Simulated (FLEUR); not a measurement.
**Magnetic state of CrPdO2 from several starts**

A self-consistent run ends on one state, which hangs on the start. Several orders of CrPdO2 are started in FLEUR and their energies compared.

Main program and level: FLEUR MaX-R8.1; PBEsol; all-electron FLAPW, Dirac cores, scalar-relativistic bands.

**Measured values to reproduce.**

For PdCrO2, delafossite (NaCl-flux-grown single crystal, zero field, 2 K), “Magnetic structure of the conductive triangular-lattice antiferromagnet PdCrO2” (2014, arxiv:1403.2804) gives, by single-crystal neutron diffraction, magnetic refinement: moment (ordered moment per Cr, 120-degree structure models (3) and (4)) 2.2 μB [model-dependent refined moment; no uncertainty given; coplanar and non-coplanar models …].

## 1. The starting structure

The structure is trigonal, space group R-3m (No. 166). Conventional cell: a = 2.944 Å, b = 2.944 Å, c = 18.058 Å, α = 90.00°, β = 90.00°, γ = 120.00°. Cr has 6 O at 1.97 Å nearest. Nearest to Pd lie 2 O at 2.01 Å. O has 3 Cr at 1.97 Å and 1 Pd at 2.01 Å nearest. Farther neighbours and most contacts between anions are not listed.

The cell comes from a database of computed structures and need not be the stable phase.

## 2. Order 1, typed as ferro +

The parallel start is the test of whether parallel moments hold.

inpgen writes inp.xml from crystal.txt; cutoffs, mixing, functional, smearing and local orbitals are then set in the file. The k list default-1 (kpts.xml, not shown) is a Γ-centred 8×8×8 mesh; where the ranks do not divide the number of points, some are split in two of half the weight.

inp.xml reads:

```
<?xml version="1.0" encoding="UTF-8" standalone="no"?>
<fleurInput fleurInputVersion="0.39">
   <comment>
      CrPdO2
   </comment>
   <calculationSetup>
      <cutoffs Kmax="4.4" Gmax="13.2" GmaxXC="13.2" numbands="0"/>
      <scfLoop itmax="130" minDistance="0.00002" maxIterBroyd="15" imix="Anderson" alpha="0.05" precondParam="0.0" spinf="2.0" sdNocoIR="T"/>
      <coreElectrons ctail="T" frcor="F" kcrel="0" coretail_lmax="0"/>
      <xcFunctional name="PBEs" relativisticCorrections="F"/>
      <magnetism jspins="2"/>
      <soc l_soc="F" theta="0.0" phi="0.0" spav="F"/>
      <expertModes spex="0" secvar="F"/>
      <geometryOptimization l_f="F" forcealpha="1.0" forcemix="BFGS" epsdisp="0.00001" epsforce="0.00001"/>
      <ldaU l_linMix="F" mixParam="0.05" spinf="1.0"/>
   </calculationSetup>
   <cell>
      <bzIntegration valenceElectrons="42.0" mode="hist" fermiSmearingEnergy="0.00293995">
         <kPointListSelection listName="default-1"/>
         <xi:include xmlns:xi="http://www.w3.org/2001/XInclude" href="kpts.xml"> </xi:include>
      </bzIntegration>
      <xi:include xmlns:xi="http://www.w3.org/2001/XInclude" href="sym.xml"> </xi:include>
      <bulkLattice scale="1.0">
         <bravaisMatrix>
            <row-1>    2.7817832282459318     1.6060632955983400    11.3750129740966681</row-1>
            <row-2>   -2.7817832282459318     1.6060632955983400    11.3750129740966681</row-2>
            <row-3>    0.0000000000000000    -3.2121265913667556    11.3750129740777712</row-3>
         </bravaisMatrix>
      </bulkLattice>
   </cell>
   <atomSpecies>
      <species name="Chromium (3.000" element="Cr" atomicNumber="24">
         <mtSphere radius="2.32" gridPoints="767" logIncrement="0.016"/>
         <atomicCutoffs lmax="8" lnonsphr="6"/>
         <electronConfig flipSpins="F">
            <coreConfig>(1s1/2) (2s1/2) (2p1/2) (2p3/2)</coreConfig>
            <valenceConfig>(3s1/2) (3p1/2) (3p3/2) (4s1/2) (3d3/2) (3d5/2)</valenceConfig>
            <stateOccupation state="(4s1/2)" spinUp="0.5" spinDown="0.5"/>
            <stateOccupation state="(3d3/2)" spinUp="1.0" spinDown="1.0"/>
            <stateOccupation state="(3d5/2)" spinUp="3.0" spinDown="0.0"/>
         </electronConfig>
         <energyParameters s="4" p="4" d="3" f="4"/>
         <lo type="SCLO" l="0" n="3" eDeriv="0"/>
         <lo type="SCLO" l="1" n="3" eDeriv="0"/>
      </species>
      <species name="Palladium (Pd)" element="Pd" atomicNumber="46">
         <mtSphere radius="2.39" gridPoints="791" logIncrement="0.016"/>
         <atomicCutoffs lmax="8" lnonsphr="6"/>
         <electronConfig flipSpins="F">
            <coreConfig>(1s1/2) (2s1/2) (2p1/2) (2p3/2) (3s1/2) (3p1/2) (3p3/2) (4s1/2) (3d3/2) (3d5/2)</coreConfig>
            <valenceConfig>(4p1/2) (4p3/2) (5s1/2) (4d3/2) (4d5/2)</valenceConfig>
            <stateOccupation state="(5s1/2)" spinUp="0.500000" spinDown="0.500000"/>
            <stateOccupation state="(4d3/2)" spinUp="1.800000" spinDown="1.800000"/>
            <stateOccupation state="(4d5/2)" spinUp="2.700000" spinDown="2.700000"/>
         </electronConfig>
         <energyParameters s="5" p="5" d="4" f="4"/>
         <lo type="SCLO" l="1" n="4" eDeriv="0"/>
      </species>
      <species name="Oxygen (O)" element="O" atomicNumber="8">
         <mtSphere radius="1.31" gridPoints="433" logIncrement="0.024"/>
         <atomicCutoffs lmax="6" lnonsphr="4"/>
         <electronConfig flipSpins="F">
            <coreConfig>(1s1/2)</coreConfig>
            <valenceConfig>(2s1/2) (2p1/2) (2p3/2)</valenceConfig>
            <stateOccupation state="(2p1/2)" spinUp="0.666667" spinDown="0.666667"/>
            <stateOccupation state="(2p3/2)" spinUp="1.333333" spinDown="1.333333"/>
         </electronConfig>
         <energyParameters s="2" p="2" d="3" f="4"/>
      </species>
   </atomSpecies>
   <atomGroups>
      <atomGroup species="Chromium (3.000">
         <relPos label="                   1">1.000/2.000 1.000/2.000 1.000/2.000</relPos>
         <force calculate="T" relaxXYZ="TTT"/>
      </atomGroup>
      <atomGroup species="Palladium (Pd)">
         <relPos label="                   2">.0000000000 .0000000000 .0000000000</relPos>
         <force calculate="T" relaxXYZ="TTT"/>
      </atomGroup>
      <atomGroup species="Oxygen (O)">
         <relPos label="                   3">-.1113259100 -.1113259100 -.1113259100</relPos>
         <relPos label="                   4">.1113259100 .1113259100 .1113259100</relPos>
         <force calculate="T" relaxXYZ="TTT"/>
      </atomGroup>
   </atomGroups>
   <output dos="F" band="F" slice="F">
      <bandDOS minEnergy="-.5*Htr" maxEnergy="0.5*Htr" sigma="0.015" storeEVData="T"/>
      <plotting iplot="0" polar="F">
         <plot TwoD="T" vec1="  1.0  0.0  0.0" vec2="  0.0  1.0  0.0" vec3="  0.0  0.0  1.0" zero="  0.0  0.0  0.0" file="plot"/>
      </plotting>
      <moessbauerParams electricFieldGradient="F" isomerShift="F" coreHyperfine="F" valenceHyperfine="F"/>
   </output>
</fleurInput>
```

crystal.txt reads:

```
CrPdO2
&input film=F cartesian=F /
1.47205629008  0.84989209531  6.01939763970
-1.47205629008  0.84989209531  6.01939763970
0.00000000000  -1.69978419071  6.01939763969
1.8897261246
1.0 1.0 1.0

4
24 0.50000000000  0.50000000000  0.50000000000 : 3.000
46 0.00000000000  0.00000000000  0.00000000000
8 0.88867409000  0.88867409000  0.88867409000
8 0.11132591000  0.11132591000  0.11132591000

&kpt div1=8 div2=8 div3=8 gamma=T /
```

Launch:

```
$ OMP_NUM_THREADS=1 inpgen -f crystal.txt > inpgen.log  # inp.xml is then edited as shown
$ OMP_NUM_THREADS=1 mpirun -n 4 fleur_MPI > fleur.log
```

What it wrote:

```text
Welcome to FLEUR        (www.flapw.de)
      MaX-Release 8.1          (www.max-centre.eu)

 ========== k-point set info ==========
 Selected k-point list: default-1
 k-point list type: mesh
 0 x 0 x 0
 Number of k points: 68

 ------------Calculation Setup---------------------------
 Number of MPI-tasks      :            4
 Number of PE/node        :            4
 Number of OMP-threads    :            1
 k-points in parallel     :            4
 pe's per k-point         :            1
 No of k-point loops      :           17
 Eigenvalue solver        :       lapack
 Number of basis functions:          472
 Approximate size of matrices (H+S) per k-point:         0.003 GB
 --------------------------------------------------------
 Iteration:     1   Distance:      41.54733825 me/bohr^3
 Iteration:     2   Distance:      31.12572206 me/bohr^3
 Iteration:     3   Distance:      25.76121983 me/bohr^3
 Iteration:     4   Distance:      13.73182567 me/bohr^3
 Iteration:     5   Distance:      13.54432395 me/bohr^3
 Iteration:     6   Distance:       2.62491150 me/bohr^3
 Iteration:     7   Distance:       2.22827434 me/bohr^3
 Iteration:     8   Distance:       2.25980490 me/bohr^3
 Iteration:     9   Distance:       0.95569962 me/bohr^3
 Iteration:    10   Distance:       1.01490718 me/bohr^3
 Iteration:    11   Distance:       0.76982686 me/bohr^3
 Iteration:    12   Distance:       0.15051526 me/bohr^3
 Iteration:    13   Distance:       0.17754759 me/bohr^3
 Iteration:    14   Distance:       0.08148026 me/bohr^3
 Iteration:    15   Distance:       0.08451778 me/bohr^3
 Iteration:    16   Distance:       0.03177116 me/bohr^3
 Iteration:    17   Distance:       0.02288632 me/bohr^3
 Iteration:    18   Distance:       0.01590815 me/bohr^3
 Iteration:    19   Distance:       0.00902293 me/bohr^3
 Iteration:    20   Distance:       0.00556860 me/bohr^3
 Iteration:    21   Distance:       0.00184685 me/bohr^3
 Iteration:    22   Distance:       0.00061187 me/bohr^3
 Iteration:    23   Distance:       0.00055855 me/bohr^3
 Iteration:    24   Distance:       0.00011079 me/bohr^3
 Iteration:    25   Distance:       0.00002377 me/bohr^3
 Iteration:    26   Distance:       0.00001896 me/bohr^3

 ********************************************************************
 Run finished successfully
 Stop message:
   all done
 ********************************************************************

--- out.xml (last complete iteration) ---
<iteration numberForCurrentRun="   26" overallNumber="   26">
         [... left out ...]
         <bandgap value="0.0099136866" units="eV"/>
         <sumValenceSingleParticleEnergies value="-18.0275638935" units="Htr"/>
         <FermiEnergy value="0.3252903098" units="Htr"/>
         <valenceDensity>
            <mtCharges spin="1">
               <mtCharge atomType="1" total="7.7452175" s="1.1488019" p="3.2004745" d="3.3062242" f="0.0657278"/>
               <mtCharge atomType="2" total="7.2708849" s="0.1456582" p="3.0996951" d="3.9896773" f="0.0259869"/>
               <mtCharge atomType="3" total="2.0668036" s="0.6419113" p="1.4194258" d="0.0048333" f="0.0005452"/>
            </mtCharges>
            <mtCharges spin="2">
               <mtCharge atomType="1" total="5.0667949" s="1.1253035" p="3.1822337" d="0.6730369" f="0.0616654"/>
               <mtCharge atomType="2" total="7.2347373" s="0.1395311" p="3.0973895" d="3.9632950" f="0.0249004"/>
               <mtCharge atomType="3" total="2.0718616" s="0.6424019" p="1.4265306" d="0.0026198" f="0.0002602"/>
            </mtCharges>
            <spinDependentCharge spin="1" total="22.4215015" interstitial="3.2717919" mtSpheres="19.1497097"/>
            <spinDependentCharge spin="2" total="19.5784985" interstitial="3.1332430" mtSpheres="16.4452555"/>
            <totalCharge value="42.0000000000"/>
         </valenceDensity>
         [... left out ...]
         <allElectronCharges>
            <spinDependentCharge spin="1" total="44.4215015" interstitial="3.2727470" mtSpheres="41.1487545"/>
            <spinDependentCharge spin="2" total="41.5784985" interstitial="3.1341980" mtSpheres="38.4443005"/>
            <totalCharge value="85.9999999823"/>
         </allElectronCharges>
         <magneticMomentsInMTSpheres units="muBohr">
            <globalMagMoment atomType="1" vec="0.00000   0.00000   2.67842"/>
            <localMagMoment atomType="1" vec="0.00000   0.00000   2.67842"/>
            <globalMagMoment atomType="2" vec="0.00000   0.00000   0.03615"/>
            <localMagMoment atomType="2" vec="0.00000   0.00000   0.03615"/>
            <globalMagMoment atomType="3" vec="0.00000   0.00000  -0.00506"/>
            <localMagMoment atomType="3" vec="0.00000   0.00000  -0.00506"/>
         </magneticMomentsInMTSpheres>
         <moessbauerParams unitsHFF="kG" unitsIS="e/bohr^3" unitsEFG="Htr/bohr^2">
         </moessbauerParams>
         <totalEnergy value="    -6244.4984904540" units="Htr">
            <sumOfEigenvalues value="    -3697.4488041528">
               <coreElectrons value="-3679.4212402593"/>
               <valenceElectrons value="-18.0275638935"/>
            </sumOfEigenvalues>
            <densityCoulombPotentialIntegral value="-9906.3934898022"/>
            <densityEffectivePotentialIntegral value="-10176.6764240685"/>
            <chargeDenXCDenIntegral value="-206.0156568298"/>
            <FockExchangeEnergyValence value="0.0000000000"/>
            <FockExchangeEnergyCore value="0.0000000000"/>
            <atomTypeDependentContributions atomType="1">
               <electronNucleiInteractionDifferentMTs value="1249.5443619216"/>
               <MadelungTerm value="-9.2302178897"/>
            </atomTypeDependentContributions>
            <atomTypeDependentContributions atomType="2">
               <electronNucleiInteractionDifferentMTs value="6101.4707344072"/>
               <MadelungTerm value="-22.1151733566"/>
            </atomTypeDependentContributions>
            <atomTypeDependentContributions atomType="3">
               <electronNucleiInteractionDifferentMTs value="170.1547511111"/>
               <MadelungTerm value="-11.9984699527"/>
            </atomTypeDependentContributions>
            <tkbTimesEntropy value="0.0013179374"/>
            <freeEnergy value="-6244.4998083915"/>
            <extrapolationTo0K value="-6244.4991494228"/>
         </totalEnergy>
         <densityConvergence units="me/bohr^3">
            <chargeDensity spin="1" distance="0.0000136610"/>
            <chargeDensity spin="2" distance="0.0000111849"/>
            <overallChargeDensity distance="0.0000189565"/>
            <spinDensity distance="0.0000162513"/>
         </densityConvergence>
      </iteration>
```

It took 90 s on 4 MPI ranks of Arm Neoverse V2, shared host; peak memory 0.32 GiB; 6 min of CPU time.

Spin moment in the muffin-tin sphere by atom:

```
atom  spin moment in the muffin-tin sphere (μB)
 Cr1                                       2.68
 Pd2                                       0.04
  O3                                      -0.01
  O4                                      -0.01
```

This step gave:

```yaml
free_energy: -169921.4962 eV
program_s_band_gap_on_this_mesh_in_a_metal_only_a_level_spacing: 0.009914 eV
magnetization: 2.843 μB
final_state: ferromagnetic
```

After 26 cycles the largest moment stands at 2.68 μB.

(Part 1 of 3 ends here.)

[Logs and program files are shortened in this print: banners, set-up blocks, solver, clock and traceback lines can be left out without a mark of their own.]

[Logs are printed without paths, hosts, clocks, repeated set-up lines and the standing remarks that a program may print on its own settings, such as how far it seeks lower states.]

[Hosts, paths, dates, database ids (printed as entryN), source tags and the programs' standing remarks are cut or masked in the printed files.]

[Where a cell is said to come from a database of computed structures, the database is the Materials Project.]
